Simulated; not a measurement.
# LiF (Fm-3m): F_i (8-fold void), q = −1, part 2 of 2

Aim: the structure, spin and electronic states of F_i (8-fold void) in LiF (Fm-3m) with charge −1. The model is a cell of 54 host atoms with 1 F put in.

Plane-wave PAW DFT, PBEsol and r2SCAN; relaxation and single points of a defect supercell at fixed charge in a uniform background.

So far: The starting structure; Relaxation, PBEsol.

## (3) Single point on the relaxed structure

Level of this step: plane-wave PAW DFT, PBEsol; single point of a charged defect supercell on the structure relaxed with PBEsol; PAW set soft_1.

The relaxed structure is kept and the sampling changed to a 2×2×2 shifted mesh. This run also reports how far each state near the gap is spread.

The sampling is now a 2×2×2 shifted mesh.

Contents of qm1.point/input.yaml:

```yaml
crystal:
  checkpoint: "../qm1.relax.run"
  host: checkpoint
total_charge: -1
basis:
  ecutwfc: 420
  xc_grid: 2
hamiltonian:
  xc: pbesol
  pseudopotentials: { kind: paw, paw: { folder: soft_1 }, xc_functional: pbe }
kpoints:
  mp_grid: { grid: [2, 2, 2], shift: [0.5, 0.5, 0.5] }
scf:
  occupations: { method: fermi_dirac, width: 0.01 }
  max_iter: 80
output:
  forces: true
  eigenvalues: true
  charged_corrections:
    epsilon: 2.09
    static_epsilon: 9.46
    defect_position: [0.083333, 0.75, 0.75]
  eigenstates: { localisation: true }
  populations: true
  band_densities: [{ bands: [v1, v1] }, { bands: [c1, c1] }]
  write_density: true
  write_potential: true
  volumetric_format: npy
checkpoint:
  read: "../qm1.relax.run"
  write: "../qm1.point.run"
  compress: false
  write_wavefunctions: false
  write_every: 100000
```

Run with:

```bash
dft run input.yaml --threads 4 --pin off --max-ram 7536MiB --backend cpu --events-out ev --progress --plain --runs-dir out
```

Numbers of over 12 decimals in the logs are rounded to 6 here.

Output:

```text
[...]
crystal.checkpoint: the structure is that of <dir>, a `relax` run, at its step 6: its result, under pbesol at a charge of -1 e; 55 atoms read, 0 with a starting moment; crystal.structure_sha256 for this input is
[...]
Crystal: 55 atoms, lattice volume = 434.138 Å³
Basis set: ecut = 420 eV, 8441 PW (Γ), exchange–correlation on 120×120×120 points (8 copies of the dense FFT grid, shifted against one another)
Bands: 194, of which v1, the nominal top of the filled ones, is band 139 counted from 1 (138 counted from 0)
Symmetry: 1 space group operations
[...]
k-points: 4 of 8 (time reversal used)
[...]
iter 1 solved again at ethr=6.45e-7 eV; its pass at ethr=3.10e-3 eV (dr2=1.79e-3 eV) is discarded
[...]
SCF iter   6: F=-27969.377517 eV  HF=-27969.377517 eV  |F-HF|=4.94e-9  |Δ(HF+E_count)|=   4.82e-8  Δρ=1.60e-6  dr2=8.83e-9  ethr=3.60e-11  ⟨swp⟩=7.0  Hψ=3264  notcnv=0
SCF 1 converged in 6 iterations: F = -27969.377517 eV  dr2 = 8.83e-9
[...]
SCF converged after 6 iterations
Free energy (F): -27969.377517 eV
[...]
Internal energy: -27969.377517 eV  (E = F + TS)
E sigma→0 (E₀):  -27969.377517 eV
Fermi energy:    6.698465 eV
[...]
--- Forces (eV/Å), atoms counted from 1 ---
  atom   1  Li     0.00812932    -0.00188445     0.00030356
  atom   2  F     -0.00681770     0.00262714     0.00313087
  [... 2 atoms left out ...]
  atom   5  Li    -0.00113160     0.00640684     0.00057032
  [... 4 atoms left out ...]
  atom  10  F     -0.00370097    -0.00488453    -0.00152395
  [... 1 atom left out ...]
  atom  12  F      0.00159470    -0.01435548     0.00348644
  atom  13  Li     0.00579710    -0.00540135     0.00372785
  [... 2 atoms left out ...]
  atom  16  F      0.00964176     0.00954504    -0.00406906
  atom  17  Li    -0.00062294     0.01126696     0.00284393
  atom  18  F     -0.02328591    -0.03121828    -0.03022918
  [... 16 atoms left out ...]
  atom  35  Li    -0.00134749    -0.00364943     0.00248653
  [... 18 atoms left out ...]
  atom  54  F     -0.00305385     0.01281875     0.00706445
  atom  55  F      0.00203105     0.01004472     0.00557033
  max |Σ_I F_I| component: 4.15e-6 eV/Å
--- Charged-cell corrections in eV (Makov–Payne, q = -1.000 e, ε = 2.090 of the electrons, 9.460 with the ions) ---
[...]
E_corr1          = +1.314032  (monopole, q²α_M/2εL)
  F Makov-Payne    = n/a  (the rows are of the electrons' constant alone; dft place-levels tells what screens the charge)
[...]
--- Band table (eV) ---
[...]
[... further k-points left out ...]
--- Löwdin populations: 55 sites ---
  site symbol       q [e]
     0     Li      2.2234
     1      F      7.7247
  [... 2 atoms left out ...]
     4     Li      2.2196
  [... 4 atoms left out ...]
     9      F      7.7209
  [... 1 atom left out ...]
    11      F      7.7344
    12     Li      2.2197
  [... 2 atoms left out ...]
    15      F      7.7346
    16     Li      2.2197
    17      F      7.7349
  [... 16 atoms left out ...]
    34     Li      2.2197
  [... 18 atoms left out ...]
    53      F      7.7348
    54      F      7.7546
  spilling = 0.006056 (of n_electrons = 278.000000)
--- Band densities, each state counted as filled ---
  window                                       electrons  max residual (eV)  cut levels
  bands: [v1, v1]                               2.000000             2.9e-9           0
  bands: [c1, c1]                               2.000000             4.5e-4           0
```

Run time: 24 s. Hardware: 4 threads of AMD EPYC 7R13 (Zen 3), shared host; peak memory 1.8 GiB.

Under PBEsol at a 2×2×2 shifted mesh the largest force component on this structure is 0.03 eV/Å.

States next to the filling edge at the first k-point, on the run's own zero (eigenstates.tsv). The participation number counts the atoms that a state is spread over, of 55; bands count from 0.

| spin | band | energy (eV) | occupation | participation | largest share on | share |
| --- | --- | --- | --- | --- | --- | --- |
| both | 133 | 1.565 | 2.00 | 9.3 | F12 | 0.17 |
| both | 134 | 1.578 | 2.00 | 9.9 | F18 | 0.17 |
| both | 135 | 1.596 | 2.00 | 8.2 | F54 | 0.19 |
| both | 136 | 2.862 | 2.00 | 3.5 | F55 | 0.40 |
| both | 137 | 2.903 | 2.00 | 4.1 | F55 | 0.38 |
| both | 138 | 2.926 | 2.00 | 3.7 | F55 | 0.38 |
| both | 139 | 10.405 | 0.00 | 50.2 | F46 | 0.03 |
| both | 140 | 11.421 | 0.00 | 49.9 | Li27 | 0.03 |
| both | 141 | 11.820 | 0.00 | 46.6 | Li45 | 0.04 |
| both | 142 | 11.822 | 0.00 | 46.4 | F38 | 0.04 |
| both | 143 | 11.862 | 0.00 | 43.7 | F20 | 0.05 |

Under PBEsol at the first k-point of a 2×2×2 shifted mesh, the highest filled state is spread over 4 of 55 atoms, and the lowest empty one, 7.48 eV above it, is spread over 50 of 55 atoms.

Valence electrons by atom (Löwdin), nearest atoms first, with the excess over far atoms of the same element, which can also hold differences between inequivalent host sites (the log counts sites from 0):

| atom | distance from the centre (Å) | electrons | excess |
| --- | --- | --- | --- |
| F55 | 0.02 | 7.755 | 0.032 |
| Li17 | 1.74 | 2.220 | -0.004 |
| Li35 | 1.74 | 2.220 | -0.004 |
| Li13 | 1.76 | 2.220 | -0.004 |
| Li5 | 1.76 | 2.220 | -0.004 |
| F12 | 2.18 | 7.734 | 0.012 |
| F16 | 2.19 | 7.735 | 0.012 |
| F54 | 2.20 | 7.735 | 0.012 |

Smooth density of the highest filled band in the ac plane at fractional y = 0.750, through the centre, with atoms of F within 0.45 Å of it.

Ten steps, logarithmic in the rise over the least value, from '0' (0.0 Å⁻³) to '9' (1.5 Å⁻³), each cell a mean:
```
000000000000000000000000
000010000000000000011000
220022000000000000022101
553112100000000000012103
787510000000000000001103
799841000000000000000003
579963000000000000000001
245653100000000000000000
012232100000000000000000
000000000000000000000000
000000000000000000000000
000011000000000000000000
000001000000000000000000
000000000000000000000000
000000000000000000000000
000000000000000000000000
000000000000000000000000
000000000000000000000000
000000000000000000000000
000000000000000000000000
000000000000000000000000
000000000000000000000000
000000000000000000000000
000000000000000000000000
```
Columns run along a (8.5 Å), rows up along c (8.5 Å). Atoms in or near the plane, at fractional coordinates: F at (0.08, 0.75).

Smooth density of the lowest empty band in the ac plane at fractional y = 0.750, through the centre, with atoms of F within 0.45 Å of it.

Values in units of 1e-2 Å⁻³, 13 rows by 16 columns, each cell a mean:
```
0.1 0.1 0.1 0.0 0.1 0.1 0.1 0.2 0.2 0.1 0.1 0.1 0.1 0.2 0.2 0.1
0.0 0.0 0.0 0.0 0.0 0.1 0.1 0.1 0.2 0.1 0.1 0.1 0.1 0.0 0.1 0.0
0.2 0.4 0.0 0.0 0.1 0.2 0.3 0.2 0.1 0.1 0.1 0.3 0.3 0.2 0.1 0.0
0.1 0.5 0.3 0.0 0.1 0.3 0.4 0.4 0.3 0.2 0.2 0.4 0.5 0.4 0.3 0.1
0.1 0.0 0.0 0.0 0.1 0.2 0.3 0.3 0.3 0.3 0.2 0.3 0.3 0.3 0.3 0.2
0.3 0.2 0.1 0.0 0.2 0.3 0.4 0.1 0.2 0.2 0.5 0.5 0.2 0.1 0.2 0.3
0.5 0.4 0.1 0.0 0.1 0.3 0.5 0.3 0.2 0.1 0.5 0.9 0.6 0.2 0.1 0.2
0.4 0.4 0.3 0.1 0.1 0.2 0.4 0.5 0.4 0.2 0.5 0.9 1.0 0.7 0.4 0.3
0.2 0.3 0.2 0.1 0.1 0.1 0.2 0.3 0.3 0.3 0.3 0.6 0.7 0.7 0.5 0.3
0.2 0.1 0.1 0.1 0.1 0.1 0.1 0.1 0.1 0.1 0.2 0.3 0.2 0.1 0.2 0.3
0.4 0.2 0.1 0.2 0.1 0.4 0.4 0.2 0.2 0.1 0.2 0.4 0.3 0.2 0.2 0.2
0.4 0.4 0.2 0.1 0.1 0.4 0.6 0.6 0.3 0.1 0.2 0.4 0.5 0.4 0.2 0.3
0.3 0.3 0.2 0.1 0.1 0.2 0.4 0.5 0.4 0.1 0.1 0.2 0.4 0.5 0.4 0.3
```
Columns run along a (8.5 Å), rows up along c (8.5 Å). Atoms in or near the plane, at fractional coordinates: F at (0.08, 0.75).

Valence density in the ac plane at fractional y = 0.750, through the centre, with atoms of F within 0.45 Å of it. It is the smooth field of the valence electrons, not physical close to the nuclei.

Ten steps, logarithmic in the rise over the least value, from '_' (0 e/Å³) to '@' (12 e/Å³), each cell a mean:
```
..____::::::::--::....::::....--::::::::..____::
..__..::--==--::....::====--....::::====::..__..
::::..::--====::....::++**++--....::--==--::..::
++++==::::----::..__..==****==::__..::----::..--
**%%##++::::::::..____::==++==::____..::::::..--
**@@@@%%==....__________..::::::____________..::
==##@@%%++::______________......______________..
::==****==::..::____________..::..__________..::
::..------....::::....::::....--::....::::....--
..__........____....::====--........::====--....
____..::::::..______::==**++--..__..::==**++--..
______::--==::..____..--++**==::____..==++++==::
______::--====::______::======::______::======::
______..::====::..______..::::..________..::::..
________..::::::..__________....____________....
..____..__..::::..__________..::____________..::
::..::::::....--::..::::::....--::....::::....--
....--====--........::====--::......::====--....
__..--++**++--..____::++**++--..__..::==**++--..
____..==****==::____..==++**==::____..==++**==::
______::======::______::--====::______::--====::
________..::::..________..::::..________..::::..
__________......____________....____________....
______........::..__________..::......______....
```
Columns run along a (8.5 Å), rows up along c (8.5 Å). Atoms in or near the plane, at fractional coordinates: F at (0.08, 0.75).

## (4) Single point on the relaxed structure, r2SCAN

r2SCAN on the same structure is run to see how far the result rests on the functional, though not on the errors that semilocal functionals share; the sampling changes too, to one point at (¼, ¼, ¼), so differences hold both changes.

The sampling is now one point at (¼, ¼, ¼).

Contents of qm1.r2scan/input.yaml:

```yaml
crystal:
  checkpoint: "../qm1.relax.run"
  host: checkpoint
total_charge: -1
basis:
  ecutwfc: 500
  xc_grid: 2
hamiltonian:
  xc: r2scan
  pseudopotentials: { kind: paw, paw: { folder: soft_1 } }
kpoints:
  mp_grid: { grid: [1, 1, 1], shift: [0.25, 0.25, 0.25] }
scf:
  occupations: { method: fermi_dirac, width: 0.01 }
  max_iter: 80
output:
  forces: true
  eigenvalues: true
  charged_corrections:
    epsilon: 2.09
    static_epsilon: 9.46
    defect_position: [0.083333, 0.75, 0.75]
checkpoint:
  write: "../qm1.r2scan.run"
  compress: false
  write_wavefunctions: false
  write_every: 100000
```

Output:

```text
[...]
Crystal: 55 atoms, lattice volume = 434.138 Å³
Basis set: ecut = 500 eV, 11017 PW (Γ), exchange–correlation on 128×128×128 points (8 copies of the dense FFT grid, shifted against one another)
Bands: 194, of which v1, the nominal top of the filled ones, is band 139 counted from 1 (138 counted from 0)
Symmetry: 1 space group operations
[...]
k-points: 1
[...]
SCF iter   3: F=—  HF=-28296.423077 eV  |F-HF|=—  |Δ(HF+E_count)|=    2.50e0  Δρ=1.01e-2  dr2=2.28e-1  dr2_τ=2.65e-2  ethr=9.57e-4  ⟨swp⟩=2.0  Hψ=332  notcnv=0  defer=14
automatic band count: iteration 3 solves 161 bands in place of 194: the levels show a gap, and the empty bands left out lie too high to hold charge; the band table lists the bands solved (type scf.n_extra_bands for more)
[...]
Fermi energy:    6.748960 eV
[...]
--- Forces (eV/Å), atoms counted from 1 ---
  atom   1  Li     0.00186877     0.00247575     0.00498701
  atom   2  F     -0.00645503     0.00332161     0.00366759
  [... 2 atoms left out ...]
  atom   5  Li    -0.00590822     0.00893672    -0.00272832
  [... 4 atoms left out ...]
  atom  10  F      0.00164980    -0.00090386     0.00299255
  [... 1 atom left out ...]
  atom  12  F     -0.01093676    -0.00175396    -0.00894215
  atom  13  Li     0.00127861    -0.00959300     0.00710381
  [... 2 atoms left out ...]
  atom  16  F     -0.00240268    -0.00212177     0.00696506
  atom  17  Li     0.00017701     0.01201135     0.00507316
  atom  18  F      0.00396277    -0.00344794    -0.00283041
  [... 16 atoms left out ...]
  atom  35  Li    -0.00009787    -0.00654222    -0.00050881
  [... 18 atoms left out ...]
  atom  54  F      0.01220064    -0.00329376    -0.00926348
  atom  55  F     -0.00107988     0.00150778    -0.00425191
  max |Σ_I F_I| component: 1.49e-2 eV/Å
[...]
E_corr1          = +1.314032  (monopole, q²α_M/2εL)
[...]
--- Band table (eV) ---
[...]
[key lines of the parts left out:]
SCF converged after 9 iterations
Free energy (F): -28296.403361 eV
```

The job ended after 13 s (4 threads; peak memory 1.1 GiB; 47 s of CPU time).

Under r2SCAN at one point at (¼, ¼, ¼) the largest force component on this structure is 0.01 eV/Å. Filled and empty levels lie 8.55 eV apart, against 7.48 eV under PBEsol at the same k-points.

From the caveats of place-levels on the PBEsol run of this state at a 2×2×2 shifted mesh, each cut to its opening words:

- charge −1: its alignment with the host at atomic sites is doubtful: the mean over the far sites moves by +0.2300 eV from their farther parts to their nearer, more than [...]

## (5) What came out

```
charge                                                                 : −1
total moment                                                           : none, the run has no spin polarisation
energy gained in the first finished relaxation of this state as set up : 8.14 eV, from the start as set up
largest displacement from the places given at the start (PBEsol)       : 0.46 Å
neighbours of F55 (PBEsol)                                             : Li 1.75, Li 1.75, Li 1.75, Li 1.75, F 2.19, F 2.19, F 2.20, F 2.20 Å
correction by place-levels, image charge and alignment (PBEsol)        : 0.19 eV
highest filled state at the first k-point                              : spread over 4 of 55 atoms
lowest empty state at the first k-point                                : 7.48 eV above it, spread over 50 of 55 atoms
```

**Reading.** At charge −1 the cell relaxes by 8.14 eV from its start (a figure that depends in part on that start) in its first finished relaxation; after the last one (PBEsol) atoms stand up to 0.46 Å from the places given at the start; at the first k-point the highest filled state is spread over 4 of 55 atoms and the lowest empty one lies 7.48 eV above it. place-levels (PBEsol) holds charge −1 at 0 μB, and puts (0/−1) at 2.54 eV above the valence top, with a gap of 9.06 eV. The energy fell by 8.140 eV from the randomly displaced start; against the sites as typed, F18 ends farthest off, by 0.46 Å, once the mean shift is taken out. Against a neutral run at the same places, place-levels reads the difference in charge as narrow (1.19 Å where it is widest against the cell, wide from 1.20 Å); the carrier so read can be that of either run. Limits: the images are only 8.5 Å apart; PBEsol makes the gap too small and tends to spread out bound carriers.

[Logs are printed without paths, hosts, clocks, repeated set-up lines and the standing remarks that a program may print on its own settings, such as how far it seeks lower states.]

[Hosts, paths, dates, database ids (printed as entryN), source tags and the programs' standing remarks are cut or masked in the printed files.]

[A defect's name tells the site on which it was built; relaxed atoms can leave that site.]

[For some hosts the program warned that the k-mesh of the response run may be too coarse for force constants and the static dielectric constant; such warnings are not shown here.]
